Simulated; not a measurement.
# Collinear magnetic orders of EuGa4

A self-consistent run ends on one state, which hangs on the start. Several orders of EuGa4 are therefore started and their energies compared.

Program: an electronic-structure code. Level of theory: PBE with U = 6 eV on Eu f; plane-wave spin-polarised DFT, collinear, PAW, self-consistent single point; PAW set soft_1. Results are calculated unless marked as measured.

Experimental background.

For EuGa4, BaAl4-type tetragonal (single crystal, spin-polarised phase, 2 K), “Weyl nodal ring states and Landau quantization with very large magnetoresistance in square-net magnet EuGa4” (2022, arxiv:2208.06407) gives, by isothermal magnetisation: moment (saturation moment per Eu, field along c above 7.4 T) 7 μB [field-induced spin-polarised phase above 7.4 T, not the zero-field antiferromagnetic …].

The database entry behind the starting cell differs from later determinations by our own check (about 0.5 % long), so it need not match the best structure at ambient conditions.

In doubt: couplings from runs with rigid moments are approximate, which bears on exchange couplings and what follows from them.

### 1. Set-up

The structure is tetragonal, space group I4/mmm (No. 139). The conventional cell has a = 4.420 Å, b = 4.420 Å, c = 10.720 Å, α = 90.00°, β = 90.00°, γ = 90.00°. Nearest to Eu lie 16 Ga at 3.38 to 3.47 Å. Nearest to Ga lie 8 Ga at 2.61 to 3.13 Å and 4 Eu at 3.47 Å. Nearest to Ga lie 5 Ga at 2.57 to 2.61 Å and 4 Eu at 3.38 Å. Farther neighbours are not listed.

Coordinates:

```cif
data_structure
_symmetry_space_group_name_H-M 'I4/mmm'
_symmetry_Int_Tables_number 139
_cell_length_a 4.4200
_cell_length_b 4.4200
_cell_length_c 10.7200
_cell_angle_alpha 90.000
_cell_angle_beta 90.000
_cell_angle_gamma 90.000
_cell_volume 209.43
loop_
_atom_site_label
_atom_site_type_symbol
_atom_site_symmetry_multiplicity
_atom_site_Wyckoff_symbol
_atom_site_fract_x
_atom_site_fract_y
_atom_site_fract_z
_atom_site_occupancy
Eu1 Eu 2 a 0.00000 0.00000 0.00000 1
Ga1 Ga 4 d 0.00000 0.50000 0.25000 1
Ga2 Ga 4 e 0.00000 0.00000 0.38000 1
```

### 2. Order 1, typed as ferro +

The first start has every moment pointing the same way.

Input file input.yaml:

```yaml
crystal:
  lattice:
    - [-2.21, 2.21, 5.36]
    - [2.21, -2.21, 5.36]
    - [2.21, 2.21, -5.36]
  atoms:
    - { symbol: Eu, position: [0.0, 0.0, 0.0], spin: 7.0 }
    - { symbol: Ga, position: [0.75, 0.25, 0.5] }
    - { symbol: Ga, position: [0.25, 0.75, 0.5] }
    - { symbol: Ga, position: [0.38, 0.38, 0.0] }
    - { symbol: Ga, position: [0.62, 0.62, 0.0] }
magnetization:
  spin_polarized: true
kpoints:
  mp_grid: { grid: [10, 10, 10] }
hamiltonian:
  xc: pbe
  hubbard:
    sites: [{ species: Eu, l: f, u_eff: 6.0 }]
    projectors: ortho-atomic
  pseudopotentials: { kind: paw, paw: { folder: soft_1 } }
scf:
  occupations: { method: fermi_dirac, width: 0.05 }
  lower_state_search: "off"
checkpoint:
  write: ground.run
  compress: false
  write_wavefunctions: false
  write_every: 100000
```

Command:

```sh
> dft run input.yaml --threads 4 --pin off --max-ram 8192MiB --backend cpu --events-out ev --progress --plain --runs-dir out
```

Numbers of over 12 decimals in the logs are rounded to 6 here.

What it wrote:

```text
Engine: dft, x86_64-unknown-linux-gnu
Pseudopotentials: kind: paw
Pseudopotential: Eu, paw, valence charge 17, recommended cutoff 420 eV (normal), soft_1/Eu.paw
Pseudopotential: Ga, paw, valence charge 13, recommended cutoff 420 eV (normal), soft_1/Ga.paw
Functional definition: PBE
  parameter kappa = 0.804
  parameter beta = 0.066725
  exchange = pbe_x(kappa = kappa, mu = beta*pi^2/3)
  correlation = pbe_c(beta = beta)
Crystal: 5 atoms, lattice volume = 104.715 Å³
Basis set: ecut = 420 eV, 2081 PW (Γ)
Bands: 46, of which v1, the nominal top of the filled ones, is band 35 counted from 1 (34 counted from 0)
Symmetry: 16 space group operations
Space group: I4/mmm (ITA 139), of the structure as read, at distance tolerance 4.7e-5 Å
Magnetic group: BNS 139.531 (UNI 1191), of the structure as read, at distance tolerance 4.7e-5 Å
k-points: 102 of 1000
Non-local potential: Eu, projectors of the file, l = 0: 3, l = 1: 2, l = 2: 2, l = 3: 3
Non-local potential: Ga, projectors of the file, l = 0: 2, l = 1: 2, l = 2: 3, l = 3: 1
PAW form: soft (Blöchl's): semilocal exchange-correlation on the pseudo side does not see the compensation charge
PAW one-centre angular grid: Eu, 590 points (default); XC on 64 Gauss nodes
PAW one-centre angular grid: Ga, 590 points (default); XC on 64 Gauss nodes
Initial density: superposition of atomic densities (chi_scale 0.1, normalization cell)
Starting moments: Σ|m| = 7 μB on 1 of 5 sites
Initial wavefunctions: pseudopotential atomic-orbital guess
Functional: x = pbe(κ = 0.804, μ = 0.219515), c = pbe(β = 0.066725)
SCF iter   1: F=—  HF=-23898.905825 eV  |F-HF|=—  |Δ(HF+E_count)|=         —  Δρ=1.80e-1 (↑1.80e-1 ↓1.34e-1)  dr2=2.64e0  dr2_m=2.34e1  M=7.264 μB ∫|m|=7.500 μB  β_m=1.00  ethr=3.10e-3  ⟨swp⟩=6.4  Hψ=35997  notcnv=0  defer=3
preconditioner: auto → Kerker (q_TF=auto, 2.545 Å⁻¹)  [metal: Δε(μ)=0.002 eV  Ē_g=14.878 eV  σ=0.050 eV  W_gap=0.01  n_scr=32 (ndim 8)  ℏωp=29.7 eV  f_vac=0.000  D(μ)=1.30/eV (n_scr^D=2)]
spin=Collinear: Kerker preconditioning applied to the charge; magnetization (m = ρ↑ − ρ↓) channel mixes plain (no charge-response kernel on spin).
SCF iter   2: F=—  HF=-23893.488627 eV  |F-HF|=—  |Δ(HF+E_count)|=    5.42e0  Δρ=3.36e-2 (↑3.36e-2 ↓1.51e-2)  dr2=7.89e-1  dr2_m=4.04e-1  M=7.083 μB ∫|m|=7.314 μB  β_m=1.00  ethr=3.10e-3  ⟨swp⟩=3.1  Hψ=23898  notcnv=0  defer=856
SCF iter   3: F=—  HF=-23894.811469 eV  |F-HF|=—  |Δ(HF+E_count)|=    1.32e0  Δρ=8.72e-3 (↑8.72e-3 ↓6.72e-3)  dr2=1.31e-1  dr2_m=6.69e-3  M=7.035 μB ∫|m|=7.237 μB  β_m=1.00  ethr=1.14e-3  ⟨swp⟩=3.6  Hψ=19848  notcnv=0  defer=877
SCF iter   4: F=—  HF=-23897.699758 eV  |F-HF|=—  |Δ(HF+E_count)|=    2.89e0  Δρ=3.46e-3 (↑3.46e-3 ↓2.84e-3)  dr2=1.21e-2  dr2_m=5.33e-3  M=7.024 μB ∫|m|=7.208 μB  β_m=0.30  ethr=1.91e-4  ⟨swp⟩=3.5  Hψ=21372  notcnv=0  defer=855
SCF iter   5: F=—  HF=-23899.478971 eV  |F-HF|=—  |Δ(HF+E_count)|=    1.78e0  Δρ=3.86e-3 (↑2.55e-3 ↓3.86e-3)  dr2=7.91e-3  dr2_m=7.69e-3  M=7.023 μB ∫|m|=7.203 μB  β_m=0.30  ethr=1.75e-5  ⟨swp⟩=2.8  Hψ=22175  notcnv=0  defer=850
Mixer restart at iter 5: flushing history
spin-set hold released at iteration 5 (site moments contracting): the magnetisation degrees of freedom join the quasi-Newton model from the next iteration; the mixer history was flushed
SCF iter   6: F=—  HF=-23900.144952 eV  |F-HF|=—  |Δ(HF+E_count)|=   6.66e-1  Δρ=3.81e-3 (↑2.80e-3 ↓3.81e-3)  dr2=4.98e-3  dr2_m=9.22e-3  M=7.021 μB ∫|m|=7.198 μB  β_m=0.62  ethr=1.15e-5  ⟨swp⟩=2.5  Hψ=18115  notcnv=0  defer=847
SCF iter   7: F=—  HF=-23900.904291 eV  |F-HF|=—  |Δ(HF+E_count)|=   7.59e-1  Δρ=1.94e-3 (↑1.94e-3 ↓1.23e-3)  dr2=1.30e-3  dr2_m=2.30e-3  M=7.019 μB ∫|m|=7.193 μB  β_m=0.81  ethr=7.21e-6  ⟨swp⟩=3.5  Hψ=22630  notcnv=0  defer=839
SCF iter   8: F=—  HF=-23900.907240 eV  |F-HF|=—  |Δ(HF+E_count)|=   2.95e-3  Δρ=2.74e-4 (↑2.61e-4 ↓2.74e-4)  dr2=2.73e-4  dr2_m=8.43e-6  M=7.023 μB ∫|m|=7.198 μB  β_m=0.77  ethr=1.89e-6  ⟨swp⟩=2.3  Hψ=16678  notcnv=0  defer=829
SCF iter   9: F=—  HF=-23900.907102 eV  |F-HF|=—  |Δ(HF+E_count)|=   1.38e-4  Δρ=5.37e-4 (↑5.37e-4 ↓1.20e-4)  dr2=3.69e-4  dr2_m=6.87e-5  M=7.021 μB ∫|m|=7.197 μB  β_m=0.65  ethr=3.96e-7  ⟨swp⟩=2.8  Hψ=17046  notcnv=0  defer=829
SCF iter  10: F=—  HF=-23900.906980 eV  |F-HF|=—  |Δ(HF+E_count)|=   1.22e-4  Δρ=1.52e-4 (↑1.52e-4 ↓6.97e-5)  dr2=5.56e-5  dr2_m=5.07e-6  M=7.022 μB ∫|m|=7.199 μB  β_m=0.83  ethr=3.96e-7  ⟨swp⟩=2.0  Hψ=14919  notcnv=0  defer=828
SCF iter  11: F=—  HF=-23900.906992 eV  |F-HF|=—  |Δ(HF+E_count)|=   1.19e-5  Δρ=6.41e-5 (↑6.41e-5 ↓3.32e-5)  dr2=1.23e-5  dr2_m=8.94e-7  M=7.022 μB ∫|m|=7.200 μB  β_m=0.72  ethr=8.06e-8  ⟨swp⟩=2.0  Hψ=15934  notcnv=0  defer=828
SCF iter  12: F=—  HF=-23900.906987 eV  |F-HF|=—  |Δ(HF+E_count)|=   4.71e-6  Δρ=1.72e-5 (↑1.24e-5 ↓1.72e-5)  dr2=7.53e-7  dr2_m=8.52e-8  M=7.023 μB ∫|m|=7.200 μB  β_m=0.73  ethr=1.78e-8  ⟨swp⟩=2.0  Hψ=15637  notcnv=0  defer=828
SCF iter  13: F=-23900.906987 eV  HF=-23900.906987 eV  |F-HF|=2.49e-8  |Δ(HF+E_count)|=   6.36e-8  Δρ=3.58e-6 (↑3.58e-6 ↓3.36e-6)  dr2=7.26e-8  dr2_m=1.50e-9  M=7.023 μB ∫|m|=7.200 μB  ethr=1.45e-10  ⟨swp⟩=11.8  Hψ=51436  notcnv=0
SCF 1 converged in 13 iterations: F = -23900.906987 eV  dr2 = 7.26e-8
  greatest PAW one-centre occupation: 1.000 electrons in one spin orbital (limit 2), on the Eu atom at site 0 (counted from 0), in its partial waves of l = 0
SCF converged after 13 iterations
Magnetization: 7.0226 μB (38.0113 up, 30.9887 down)
Absolute magnetization: 7.1981 μB (∫|ρ↑−ρ↓|, with the PAW one-centre terms)
Spin contamination: 0.0462 ħ² per cell (⟨S²⟩ above its minimum at these occupations)
Per-site moments (μB) at R_I (Å): [(6.950722, 1.394166), (-0.011623, 1.077740), (-0.011623, 1.077740), (-0.014764, 1.061280), (-0.014764, 1.061280)]
Free energy (F): -23900.906987 eV
Harris-Foulkes:  -23900.906987 eV  (|F-HF|=2.49e-8)
Internal energy: -23900.895365 eV  (E = F + TS)
E sigma→0 (E₀):  -23900.901176 eV
Entropy (-TS):   -0.011622 eV (-2.324 meV/atom)
Fermi energy:    10.790971 eV
--- Per-component energies (eV) ---
  E_band       = -115.824968
  E_kinetic    = 739.523923
  E_local      = -7267.120374  (includes V_loc(G=0)·N_el)
  E_nonlocal   = 301.836509
  E_hartree    = 4243.784420
  E_xc         = -401.773859
  E_vxc        = -397.308150  (∫ρ·V_xc dr)
  E_hubbard    = 0.167053  (on-site DFT+U / exact-exchange correction)
  E_vhub       = -20.550482  (the Hubbard potential's part of the band-sum identity)
  E_paw        = -14423.414039  (= ΣΔE_a)
  E_vpaw       = -1959.765058  (= ΣTr[D̂ρ^β])
  E_aug_tail   = -0.000875  (compensation charges beyond the density's cutoff)
  E_ewald      = -7093.898124
  E_smearing   = -0.011622  (= −TS)
  E_closure    = -0.000000  (closes the sum)
  Σ components = -23900.906987   (vs F -23900.906987, Δ=0.00e0)
Occupation matrices written to <dir>
```

It took 13 s on 4 threads of AMD EPYC 9R14 (Zen 4), shared host; peak memory 1.2 GiB; 46 s of CPU time.

Site moment by atom:

```csv
atom,site moment (μB)
Eu1,6.95
Ga2,-0.01
Ga3,-0.01
Ga4,-0.01
Ga5,-0.01
```

The run ends ferromagnetic, with moments up to 6.95 μB.

### 3. Order 2, typed as antiferro q=(0,1/2,0) +−

Wavevectors q are in fractions of the reciprocal vectors of the first cell as typed.

Now an order with opposed moments, at the same cutoff and smearing.

The cell is doubled to 10 atoms to hold this order.

input.yaml, the sections that differ from step 2:

```yaml
crystal:
  lattice:
    - [-2.21, 2.21, 5.36]
    - [4.42, -4.42, 10.72]
    - [2.21, 2.21, -5.36]
  atoms:
    - { symbol: Eu, position: [0.0, 0.0, 0.0], spin: 7.0 }
    - { symbol: Eu, position: [0.0, 0.5, 0.0], spin: -7.0 }
    - { symbol: Ga, position: [0.75, 0.125, 0.5] }
    - { symbol: Ga, position: [0.75, 0.625, 0.5] }
    - { symbol: Ga, position: [0.25, 0.375, 0.5] }
    - { symbol: Ga, position: [0.25, 0.875, 0.5] }
    - { symbol: Ga, position: [0.38, 0.19, 0.0] }
    - { symbol: Ga, position: [0.38, 0.69, 0.0] }
    - { symbol: Ga, position: [0.62, 0.31, 0.0] }
    - { symbol: Ga, position: [0.62, 0.81, 0.0] }
kpoints:
  mp_grid: { grid: [10, 5, 10] }
# magnetization, hamiltonian, scf, checkpoint: as in step 2
```

What it wrote:

```text
[...]
Crystal: 10 atoms, lattice volume = 209.430 Å³
Basis set: ecut = 420 eV, 4117 PW (Γ)
Bands: 92, of which v1, the nominal top of the filled ones, is band 69 counted from 1 (68 counted from 0)
Symmetry: 4 space group operations
[...]
k-points: 141 of 500
[...]
Starting moments: Σ|m| = 14 μB on 2 of 10 sites
Starting magnetic order: antiferromagnet; a translation exchanges its spin sublattices: spin-degenerate at every k-point
[...]
SCF iter   1: F=—  HF=-47797.886999 eV  |F-HF|=—  |Δ(HF+E_count)|=         —  Δρ=1.58e-1 (↑1.58e-1 ↓1.58e-1)  dr2=5.36e0  dr2_m=4.68e1  M=0.000 μB ∫|m|=15.028 μB  β_m=1.00  ethr=3.10e-3  ⟨swp⟩=6.0  Hψ=48234  notcnv=0  defer=45
[...]
SCF iter  14: F=-47801.814710 eV  HF=-47801.814710 eV  |F-HF|=4.82e-9  |Δ(HF+E_count)|=   1.03e-7  Δρ=6.68e-7 (↑6.68e-7 ↓6.68e-7)  dr2=3.71e-9  dr2_m=1.21e-10  M=0.000 μB ∫|m|=14.354 μB  ethr=7.25e-11  ⟨swp⟩=13.9  Hψ=63366  notcnv=0
SCF 1 converged in 14 iterations: F = -47801.814710 eV  dr2 = 3.71e-9
[...]
SCF converged after 14 iterations
Magnetization: 0.0000 μB (69.0000 up, 69.0000 down)
Absolute magnetization: 14.3571 μB (∫|ρ↑−ρ↓|, with the PAW one-centre terms)
[...]
Per-site moments (μB) at R_I (Å): [(6.956811, 1.394166), (-6.956811, 1.394166), (-0.000856308, 1.077740), (0.000856308, 1.077740), (0.000856308, 1.077740), (-0.000856308, 1.077740), (-0.000113231, 1.061280), (0.000113231, 1.061280), (0.000113231, 1.061280), (-0.000113231, 1.061280)]
Free energy (F): -47801.814710 eV
[...]
Internal energy: -47801.791510 eV  (E = F + TS)
E sigma→0 (E₀):  -47801.803110 eV
Entropy (-TS):   -0.023200 eV (-2.320 meV/atom)
Fermi energy:    10.788347 eV
[...]
Occupation matrices written to <dir>
```

Wall time 47 s (4 threads); peak memory 4.1 GiB; 3 min of CPU time.

Site moment by atom:

```csv
atom,site moment (μB)
Eu1,6.96
Eu2,-6.96
Ga3,0.00
Ga4,0.00
Ga5,0.00
Ga6,0.00
Ga7,0.00
Ga8,0.00
Ga9,0.00
Ga10,0.00
```

The run ends antiferromagnetic, with moments up to 6.96 μB, 0.0736 meV an atom below the first run in free energy.

### 4. Start 3: antiferro q=(1/2,1/2,1/2) +−

A self-consistent run from these starting moments shows which magnetic state they lead to.

This order needs a doubled cell of 10 atoms.

This run holds the same structure in another cell (a 6.205 → 12.409 Å, b 12.409 → 10.720 Å, c 6.205 → 4.420 Å, α 138.3 → 90.0°, β 138.3 → 69.1°, γ 60.5 → 30.2°).

input.yaml, the sections that differ from step 3:

```yaml
crystal:
  lattice:
    - [-4.42, 4.42, 10.72]
    - [0.0, 0.0, 10.72]
    - [0.0, 4.42, 0.0]
  atoms:
    - { symbol: Eu, position: [0.0, 0.0, 0.0], spin: 7.0 }
    - { symbol: Eu, position: [0.5, 0.0, 0.0], spin: -7.0 }
    - { symbol: Ga, position: [0.0, 0.25, 0.5] }
    - { symbol: Ga, position: [0.5, 0.25, 0.5] }
    - { symbol: Ga, position: [0.5, 0.75, 0.5] }
    - { symbol: Ga, position: [0.0, 0.75, 0.5] }
    - { symbol: Ga, position: [0.0, 0.38, 0.0] }
    - { symbol: Ga, position: [0.5, 0.38, 0.0] }
    - { symbol: Ga, position: [0.0, 0.62, 0.0] }
    - { symbol: Ga, position: [0.5, 0.62, 0.0] }
kpoints:
  mp_grid: { grid: [5, 10, 10] }
# magnetization, hamiltonian, scf, checkpoint: as in step 3
```

What it wrote:

```text
[...]
Free energy (F): -47801.820624 eV
[...]
Internal energy: -47801.797825 eV  (E = F + TS)
E sigma→0 (E₀):  -47801.809224 eV
Entropy (-TS):   -0.022800 eV (-2.280 meV/atom)
Fermi energy:    10.791448 eV
[...]
Occupation matrices written to <dir>
[key lines of the parts left out:]
SCF converged after 15 iterations
Magnetization: 0.0000 μB (69.0000 up, 69.0000 down)
```

It took 23 s on 4 threads; peak memory 2.2 GiB; 90 s of CPU time.

Site moment by atom:

```csv
atom,site moment (μB)
Eu1,6.96
Eu2,-6.96
Ga3,0.00
Ga4,0.00
Ga5,0.00
Ga6,0.00
Ga7,0.00
Ga8,0.00
Ga9,0.00
Ga10,0.00
```

The run ends antiferromagnetic, with moments up to 6.96 μB, 0.665 meV an atom below the first run in free energy.

### 5. Order 4, typed as antiferro q=(0,0,1/2) +−

The density is converged from the given moments; the state reached depends on that start.

The cell is doubled to 10 atoms to hold this order.

This run holds the same structure in another cell (a 12.409 → 6.205 Å, b 10.720 → 6.205 Å, c 4.420 → 12.409 Å, α 90.0 → 138.3°, β 69.1 → 138.3°, γ 30.2 → 60.5°).

input.yaml, the sections that differ from step 4:

```yaml
crystal:
  lattice:
    - [-2.21, 2.21, 5.36]
    - [2.21, -2.21, 5.36]
    - [4.42, 4.42, -10.72]
  atoms:
    - { symbol: Eu, position: [0.0, 0.0, 0.0], spin: 7.0 }
    - { symbol: Eu, position: [0.0, 0.0, 0.5], spin: -7.0 }
    - { symbol: Ga, position: [0.75, 0.25, 0.25] }
    - { symbol: Ga, position: [0.75, 0.25, 0.75] }
    - { symbol: Ga, position: [0.25, 0.75, 0.25] }
    - { symbol: Ga, position: [0.25, 0.75, 0.75] }
    - { symbol: Ga, position: [0.38, 0.38, 0.0] }
    - { symbol: Ga, position: [0.38, 0.38, 0.5] }
    - { symbol: Ga, position: [0.62, 0.62, 0.0] }
    - { symbol: Ga, position: [0.62, 0.62, 0.5] }
kpoints:
  mp_grid: { grid: [10, 10, 5] }
# magnetization, hamiltonian, scf, checkpoint: as in step 4
```

What it wrote:

```text
[...]
Crystal: 10 atoms, lattice volume = 209.430 Å³
Basis set: ecut = 420 eV, 4107 PW (Γ)
Bands: 92, of which v1, the nominal top of the filled ones, is band 69 counted from 1 (68 counted from 0)
Symmetry: 8 space group operations
[...]
k-points: 93 of 500
[...]
Starting moments: Σ|m| = 14 μB on 2 of 10 sites
[...]
Free energy (F): -47801.812985 eV
[...]
Internal energy: -47801.789300 eV  (E = F + TS)
E sigma→0 (E₀):  -47801.801142 eV
Entropy (-TS):   -0.023685 eV (-2.368 meV/atom)
Fermi energy:    10.789394 eV
[...]
Occupation matrices written to <dir>
[key lines of the parts left out:]
SCF converged after 14 iterations
Magnetization: 0.0000 μB (69.0000 up, 69.0000 down)
```

Wall time 28 s (4 threads); peak memory 2.9 GiB.

The run ends antiferromagnetic, with moments up to 6.96 μB, 0.0990 meV an atom above the first run in free energy.

### 6. Energies of the orders

Lowest of the starts tried; no proof of the ground state. Ranking, by row:

```csv
typed order,final state,order kept,energy over the lowest (meV an atom),energy (meV a magnetic atom),largest moment (μB),net moment (μB a cell),atoms
"antiferro q=(1/2,1/2,1/2) +-",antiferromagnetic,yes,0,0,6.962,0,10
"antiferro q=(0,1/2,0) +-",antiferromagnetic,yes,0.591,2.957,6.957,0,10
ferro +,ferromagnetic,yes,0.665,3.325,6.951,7.023,5
"antiferro q=(0,0,1/2) +-",antiferromagnetic,yes,0.764,3.82,6.956,0,10
```

### 7. Do the couplings give these energies?

Couplings from a run on the lowest state (rigid moments), for some of the shells:

```csv
pair,distance (Å),mean J (meV),range within the shell (meV)
Eu–Eu,4.42,0.244,0
Eu–Eu,6.20,0.00794,0
Eu–Eu,6.25,0.0129,0
Eu–Eu,8.81,-0.0370,0
Eu–Eu,8.84,-0.00565,0
Eu–Eu,9.88,0.0045,0
Eu–Eu,10.72,0.0155,0
```

With E = −Σ J e·e over ordered pairs, summed pair by pair out to 10.80 Å, the orders cost (meV a magnetic atom):

```csv
typed order,self-consistent,from the couplings
"antiferro q=(1/2,1/2,1/2) +-",0.0,0.0
"antiferro q=(0,1/2,0) +-",3.0,2.2
ferro +,3.3,2.1
"antiferro q=(0,0,1/2) +-",3.8,3.1
```

### 8. Results

```yaml
lowest_state_found: antiferromagnetic (typed antiferro q=(1/2,1/2,1/2) +−)
largest_site_moment_in_that_state: 6.96 μB
net_moment_a_cell_in_that_state: 0 μB
next_state: antiferromagnetic, 2.96 meV a magnetic atom higher
```

**Reading.** Of the runs that finished, the antiferromagnetic state from the start «antiferro q=(1/2,1/2,1/2) +−» lies lowest, with moments up to 6.96 μB, 3.0 meV a magnetic atom below the next, another antiferromagnetic state. The moments on Eu change by no more than 1 % between the orders, so they keep their size. The couplings rank the orders otherwise than the self-consistent runs; why was not tested.

**Limits.** Only free energies at a smearing of 0.05 eV are compared; with states at the Fermi level the differences shift at zero width. Only the starts of this study were tried, which is no proof of the ground state: further patterns and wavevectors are not in the ranking. Computed site moments are spin alone, and a bulk measurement is set against the net moment of the parallel state; measured ones hold the orbital part as well. The cell is a database entry; whether it is the phase that this substance takes at low temperature was not checked, so the results belong to this structure alone. The program's own search for lower states was off in the run that this rests on. The 4f shell is half filled, so it carries no orbital moment to first order.

Computed beside measured:

```
                                     quantity  measured  PBE with U = 6 eV on Eu f
moment (net of the parallel state, a Eu) (μB)         7              7.02 (+0.3 %)
```

Measured values from arxiv:2208.06407 (2022).

**Verdict.** The moment is off by +0.3 %. No cell relaxation is part of this session.

[Logs and program files are shortened in this print: banners, set-up blocks, solver, clock and traceback lines can be left out without a mark of their own.]

[Logs are printed without paths, hosts, clocks, repeated set-up lines and the standing remarks that a program may print on its own settings, such as how far it seeks lower states.]

[Hosts, paths, dates, database ids (printed as entryN), source tags and the programs' standing remarks are cut or masked in the printed files.]

[Where a cell is said to come from a database of computed structures, the database is the Materials Project.]
